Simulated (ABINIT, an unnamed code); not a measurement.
# A GW chain in ABINIT: RbCl (Fm-3m), part 2 of 2

Aim: the G0W0 gap of RbCl (Fm-3m) on LDA, step by step.

ABINIT 10.8.3; LDA and many-body steps on it, plane waves. Known limits of the many-body steps: not at the basis limit; no spin-orbit coupling.

So far. Step 2 (Ground state): The gap is direct, at Γ. Step 3 (Bands along the symmetry lines): The gap is 4.595 eV, as in the run before at this level.

The database entry behind the starting cell differs from later determinations by our own check (about 0.5 % short), so it need not match the best structure at ambient conditions.

## (4) Empty states on the mesh, 4×4×4 mesh, 113 bands

Level of this step: DFT, LDA, plane waves, norm-conserving pseudopotentials (ABINIT).

The sums over transitions need many empty states on a uniform mesh; this step solves for them.

run.abi reads:

```
acell 3*1.0 Angstrom
rprim 
  -0.000000000000 3.274000000000 3.274000000000
  3.274000000000 0.000000000000 3.274000000000
  3.274000000000 3.274000000000 -0.000000000000
ntypat 2
znucl 37 17
natom 2
typat 1 2
xred 
  0.000000000000 0.000000000000 0.000000000000
  0.500000000000 0.500000000000 0.500000000000
pp_dirpath "pseudos"
pseudos "Rb.upf, Cl.upf"
ecut 24
ngkpt 4 4 4
nshiftk 1
shiftk 0 0 0
kptopt 1
chksymbreak 0
irdden 1
istwfk *1
nband 113
prtvol 0
optdriver 6
gwr_task "HDIAGO"
paral_kgb 0
occopt 1
indata_prefix "in"
outdata_prefix "out"
tmpdata_prefix "tmp"
```

The run is started by

```bash
$ OMP_NUM_THREADS=1 mpirun -n 4 abinit run.abi > log
```

Numbers of over 12 decimals in the logs are rounded to 6 here.

The log of the run:

```text
[banner, memory and clock lines left out]
.Version 10.8.3 of ABINIT. v10.8.2 released Aug 2026.

 Symmetries : space group Fm -3 m (#225); Bravais cF (face-center cubic)
[... echo of the input left out ...]
== DATASET  1 ==================================================================
-   mpi_nproc: 4, omp_nthreads: 1 (-1 if OMP is not activated)

--- !DatasetInfo
iteration_state: {dtset: 1, }
dimensions: {natom: 2, nkpt: 8, mband: 113, nsppol: 1, nspinor: 1, nspden: 1, mpw: 2698, }
cutoff_energies: {ecut:  24.0, pawecutdg:  -1.0, }
electrons: {nelect:   1.60000000E+01, charge:   0.00000000E+00, occopt:   1.00000000E+00, tsmear:   1.00000000E-02, }

.Using double precision arithmetic; gwpc =  8

- Reading GS density from: in_DEN

--- Pseudopotential description ------------------------------------------------
- Rb Generated using ONCVPSP code by D. R. Hamann
- 37.00000   9.00000  180309                  znucl, zion, pspdat
12 -1012 2 -1 2226                            pspcod,pspxc,lmax,lloc,mmax
     nproj     2     2     2
  pspatm : epsatm=   34.43095479
         --- l  ekb(1:nproj) -->
             0    9.016699   -0.508289
             1    3.217695   -0.387021
             2    1.152608   -1.054299
 pspatm: atomic psp has been read  and splines computed

- Cl Generated using ONCVPSP code by D. R. Hamann
- 17.00000   7.00000  180309                  znucl, zion, pspdat
12 -1012 2 -1 1016                            pspcod,pspxc,lmax,lloc,mmax
     nproj     2     2     2
  pspatm : epsatm=    8.88507506
         --- l  ekb(1:nproj) -->
             0    8.195043    0.715728
             1    3.854313    1.104197
             2   -2.920207   -0.831515
 pspatm: atomic psp has been read  and splines computed

   6.93056478E+02                                ecore*ucvol(ha*bohr**3)

 Total charge density [el/Bohr^3]
)     Maximum=    3.1774E-01  at reduced coord.    0.1000    0.8750    0.9750
)     Minimum=    7.0998E-04  at reduced coord.    0.2500    0.2500    0.2500
   Integrated=    1.6000E+01

 === KS gaps after direct diagonalization ===
 Direct band gap semiconductor
 Fundamental gap:     4.595 (eV)
   VBM:    -1.612 (eV) at k: [ 0.0000E+00,  0.0000E+00,  0.0000E+00]
   CBM:     2.983 (eV) at k: [ 0.0000E+00,  0.0000E+00,  0.0000E+00]
 Direct gap:         4.595 (eV) at k: [ 0.0000E+00,  0.0000E+00,  0.0000E+00]

== END DATASET(S) ==============================================================

 -outvars: echo values of variables after computation  --------
           etotal      0.0000000000E+00
            nband         113
             nkpt           8
          spgroup         225
 [... the other variables as echoed above ...]

 Calculation completed.
```

Numbers from this step:

```
gap                                                           : 4.595 eV
k of the valence top                                          : 0, 0, 0
k of the conduction bottom                                    : 0, 0, 0
least direct gap                                              : 4.595 eV
k points computed                                             : 8
lowest point of the top converged band, above the valence top : 66.1473 eV
```

On this mesh the gap is 4.595 eV.

## (5) Screening, 4×4×4 mesh, 105 bands, screening to 119.7 eV

The RPA dielectric matrix is built and inverted for each q.

This step: RPA screening on LDA, plane waves, norm-conserving pseudopotentials.

run.abi, as its differences from that of step 4:

```diff
@@ -20,10 +20,11 @@
 chksymbreak 0
-irdden 1
 istwfk *1
-nband 113
-prtvol 0
-optdriver 6
-gwr_task "HDIAGO"
-paral_kgb 0
 occopt 1
+irdwfk 1
+optdriver 3
+nband 105
+ecuteps 4.4
+inclvkb 2
+awtr 1
+symchi 1
 indata_prefix "in"
```

The log of the run:

```text
.Version 10.8.3 of ABINIT. v10.8.2 released Aug 2026.

 Symmetries : space group Fm -3 m (#225); Bravais cF (face-center cubic)
[... echo of the input left out ...]
== DATASET  1 ==================================================================
-   mpi_nproc: 4, omp_nthreads: 1 (-1 if OMP is not activated)

--- !DatasetInfo
iteration_state: {dtset: 1, }
dimensions: {natom: 2, nkpt: 8, mband: 105, nsppol: 1, nspinor: 1, nspden: 1, mpw: 2698, }
cutoff_energies: {ecut:  24.0, pawecutdg:  -1.0, }
electrons: {nelect:   1.60000000E+01, charge:   0.00000000E+00, occopt:   1.00000000E+00, tsmear:   1.00000000E-02, }

 SCREENING: Calculation of the susceptibility and dielectric matrices

 Based on a program developped by R.W. Godby, V. Olevano, G. Onida, and L. Reining.
 Incorporated in ABINIT by V. Olevano, G.-M. Rignanese, and M. Torrent.
.Using double precision arithmetic ; gwpc =  8

[... cell and pseudopotentials left out ...]
--------------------------------------------------------------------------------

 ==== K-mesh for the wavefunctions ====
 Number of points in the irreducible wedge :     8
[... list of points left out ...]
 Together with 48 symmetry operations and time-reversal symmetry
 yields    64 points in the full Brillouin Zone.

 ==== Q-mesh for the screening function ====
 Number of points in the irreducible wedge :     8
[... list of points left out ...]
 Together with 48 symmetry operations and time-reversal symmetry
 yields    64 points in the full Brillouin Zone.

 setmesh: FFT mesh size selected  =    27x   27x   27
          total number of points  =        19683

 vcoul_init : cutoff-mode = AUXILIARY_FUNCTION
 q-points for optical limit:   1
     1)      0.000010    0.000020    0.000030

- screening: taking advantage of time-reversal symmetry
- Maximum band index for partially occupied states nbvw = 8
- Remaining bands to be divided among processors   nbcw = 97
- Number of bands treated by each node ~24

 Number of electrons calculated from density =   16.0000; Expected =   16.0000
 average of density, n =  0.033780
 r_s =    1.9190
 omega_plasma =   17.7290 [eV]

 calculating chi0 at frequencies [eV] :
  1    0.000000E+00    0.000000E+00
  2    0.000000E+00    1.772900E+01

--------------------------------------------------------------------------------
  q-point number  1        q = ( 0.000000, 0.000000, 0.000000) [r.l.u.]
--------------------------------------------------------------------------------
[... chi0 elements left out ...]
 For q-point:  0.000010 0.000020 0.000030
  dielectric constant =   2.3113
  dielectric constant without local fields =   2.7358

  Average fulfillment of the sum rule on Im[epsilon] for q-point    1 :     77.68  [%]
[... wings left out ...]
  q-point number  2        q = ( 0.250000, 0.000000, 0.000000) [r.l.u.]
--------------------------------------------------------------------------------
[... chi0 elements left out ...]
  Average fulfillment of the sum rule on Im[epsilon] for q-point    2 :     85.94  [%]

 [... 6 further q-points ...]
```

Numbers from this step:

```
ε∞ with local fields, on this mesh, along the program's q direction : 2.311
the same without local fields                                       : 2.736
plasma frequency                                                    : 17.73 eV
plane waves in the screening matrix                                 : 181
```

Local fields lower ε∞ by 16 %.

## (6) Self-energy, 4×4×4 mesh, 105 bands, screening to 119.7 eV

The self-energy is evaluated for the states that the input lists, and the levels follow from it, in one-shot runs by the linearised quasiparticle equation.

This step: G0W0 on LDA, plane waves, norm-conserving pseudopotentials.

run.abi, as its differences from that of step 5:

```diff
@@ -23,8 +23,15 @@
 irdwfk 1
-optdriver 3
+optdriver 4
 nband 105
+gwcalctyp 0
+ecutsigx 24
+symsigma 1
+nkptgw 1
+kptgw 
+  0.0000000000 0.0000000000 0.0000000000
+bdgw 
+  6 12
 ecuteps 4.4
-inclvkb 2
-awtr 1
-symchi 1
+irdscr 1
+ppmodel 1
 indata_prefix "in"
```

The log of the run:

```text
.Version 10.8.3 of ABINIT. v10.8.2 released Aug 2026.

 Symmetries : space group Fm -3 m (#225); Bravais cF (face-center cubic)
[... echo of the input left out ...]
== DATASET  1 ==================================================================
-   mpi_nproc: 4, omp_nthreads: 1 (-1 if OMP is not activated)

--- !DatasetInfo
iteration_state: {dtset: 1, }
dimensions: {natom: 2, nkpt: 8, mband: 105, nsppol: 1, nspinor: 1, nspden: 1, mpw: 2698, }
cutoff_energies: {ecut:  24.0, pawecutdg:  -1.0, }
electrons: {nelect:   1.60000000E+01, charge:   0.00000000E+00, occopt:   1.00000000E+00, tsmear:   1.00000000E-02, }

 SIGMA: Calculation of the GW corrections

 Based on a program developped by R.W. Godby, V. Olevano, G. Onida, and L. Reining.
 Incorporated in ABINIT by V. Olevano, G.-M. Rignanese, and M. Torrent.
.Using double precision arithmetic ; gwpc =  8

[... cell and pseudopotentials left out ...]
--------------------------------------------------------------------------------

 ==== K-mesh for the wavefunctions ====
 Number of points in the irreducible wedge :     8
[... list of points left out ...]
 Together with 48 symmetry operations and time-reversal symmetry
 yields    64 points in the full Brillouin Zone.

 ==== Q-mesh for screening function ====
 Number of points in the irreducible wedge :     8
[... list of points left out ...]
 Together with 48 symmetry operations and time-reversal symmetry
 yields    64 points in the full Brillouin Zone.

 vcoul_init : cutoff-mode = AUXILIARY_FUNCTION
 q-points for optical limit:   1
     1)      0.000010    0.000020    0.000030
 setmesh: FFT mesh size selected  =    40x   40x   40
          total number of points  =        64000

 Number of electrons calculated from density =   16.0000; Expected =   16.0000
 average of density, n =  0.033780
 r_s =    1.9190
 omega_plasma =   17.7290 [eV]

 === KS Band Gaps ===
  >>>> For spin  1
   Minimum direct gap =   4.5949 [eV], located at k-point      :   0.0000  0.0000  0.0000
   Fundamental gap    =   4.5949 [eV], Top of valence bands at :   0.0000  0.0000  0.0000
                                       Bottom of conduction at :   0.0000  0.0000  0.0000
 SIGMA fundamental parameters:
 PLASMON POLE MODEL  1
 number of plane-waves for SigmaX                 2685
 number of plane-waves for SigmaC and W            181
 number of plane-waves for wavefunctions          2685
 number of bands                                   105
 number of independent spin polarizations            1
 number of spinorial components                      1
 number of k-points in IBZ                           8
 number of q-points in IBZ                           8
 number of symmetry operations                      48
 number of k-points in BZ                           64
 number of q-points in BZ                           64
 number of frequencies for dSigma/dE                 9
 frequency step for dSigma/dE [eV]                0.25
 number of omega for Sigma on real axis              0
 max omega for Sigma on real axis  [eV]           0.00
 zcut for avoiding poles [eV]                     0.10

 EPSILON^-1 parameters (SCR file):
 dimension of the eps^-1 matrix on file            181
 dimension of the eps^-1 matrix used               181
 number of plane-waves for wavefunctions          2685
 number of bands                                   105
 number of q-points in IBZ                           8
 number of frequencies                               2
 number of real frequencies                          1
 number of imag frequencies                          1

 matrix elements of self-energy operator (all in [eV])

 Perturbative Calculation

--- !SelfEnergy_ee
iteration_state: {dtset: 1, }
kpoint     : [   0.000,    0.000,    0.000, ]
spin       : 1
KS_gap     :    4.595
QP_gap     :    7.680
Delta_QP_KS:    3.085
data: !SigmaeeData |
     Band     E0 <VxcDFT>   SigX SigC(E0)      Z dSigC/dE  Sig(E)    E-E0       E
        6  -1.612 -13.898 -18.466   2.191   0.802  -0.247 -15.805  -1.908  -3.520
        7  -1.612 -13.898 -18.466   2.191   0.802  -0.247 -15.805  -1.908  -3.520
        8  -1.612 -13.898 -18.466   2.191   0.802  -0.247 -15.805  -1.908  -3.520
        9   2.983  -7.316  -3.142  -2.820   0.870  -0.149  -6.139   1.177   4.160
       10   6.105  -8.154  -3.404  -2.872   0.867  -0.153  -6.525   1.629   7.735
       11   6.105  -8.154  -3.404  -2.872   0.867  -0.153  -6.525   1.629   7.735
       12   6.105  -8.154  -3.404  -2.872   0.867  -0.153  -6.525   1.629   7.735

== END DATASET(S) ==============================================================
================================================================================

 -outvars: echo values of variables after computation  --------
           etotal      0.0000000000E+00
            nband         105
             nkpt           8
          spgroup         225
 [... the other variables as echoed above ...]

 Calculation completed.
```

This step gave:

| Property | Result |
| --- | --- |
| G0W0 gap on the points computed | 7.68 eV |
| starting gap on the mesh | 4.595 eV |
| k of the valence top | 0, 0, 0 |
| k of the conduction bottom | 0, 0, 0 |
| Z at the valence top | 0.802 |
| Z at the conduction bottom | 0.87 |
| least direct G0W0 gap on the computed points | 7.68 eV |

The gap on the mesh goes from 4.59 eV to 7.68 eV, a correction of +3.09 eV.

Limits: finite bands, cutoff and mesh; no spin-orbit coupling. v1 is the top filled band, c1 the lowest empty one. The levels before and after the correction (eV, zero at the valence-band top of each column):

```tsv
	conduction bottom	valence top
Kohn-Sham	4.59	0.00
G0W0	7.68	0.00
```

```tsv
	level	energy (eV)
Kohn-Sham	Γ v3-v1	0.000
Kohn-Sham	Γ c1	4.595
Kohn-Sham	Γ c2-c4	7.718
G0W0	Γ v3-v1	0.000
G0W0	Γ c1	7.680
G0W0	Γ c2-c4	11.255
```

## (8) Summary of results

```
LDA gap              : 4.59 eV, direct
G0W0 gap on the mesh : 7.68 eV
GW settings          : 4×4×4 mesh, 105 bands, screening to 119.7 eV, Godby-Needs plasmon pole
known limits         : not at the basis limit; no spin-orbit coupling
```

In words: G0W0 moves the gap on the mesh from 4.59 eV to 7.68 eV (+3.09 eV), with Z of 0.80 and 0.87 at the edges. Local fields lower the RPA ε∞ on this mesh from 2.74 to 2.31. Only 1 of the mesh's irreducible points was corrected, so a valley elsewhere could overtake. Bands and cutoff are finite, so the gap is not at the basis limit. The miss can reach some tenths of an eV and take either sign; the mesh is an error of its own. In the G0W0 run levels were corrected at 1 k point alone, so a gap called «on the mesh» is the least over those, and an edge elsewhere would be missed. The many-body steps are scalar-relativistic: spin-orbit coupling is not in them.

[Paths, hosts, dates, memory and timing lines, banners, echoed tables and standing remarks are left out of the program output.]

[Logs are printed without paths, hosts, clocks, repeated set-up lines and the standing remarks that a program may print on its own settings, such as how far it seeks lower states.]

[Runs of the session that timed out or met a known fault of the program may be left out.]

[Hosts, paths, dates, database ids (printed as entryN), source tags and the programs' standing remarks are cut or masked in the printed files.]

[G0W0 gaps are taken among the corrected bands and points alone; a level outside them can change the order at an edge.]

[Where the unnamed code stands beside ABINIT at settings called matched, ABINIT's density can come from a denser mesh and the files from another edition; pairs whose starting gaps differed by over 0.03 eV were left out, so agreement reads better than it is.]
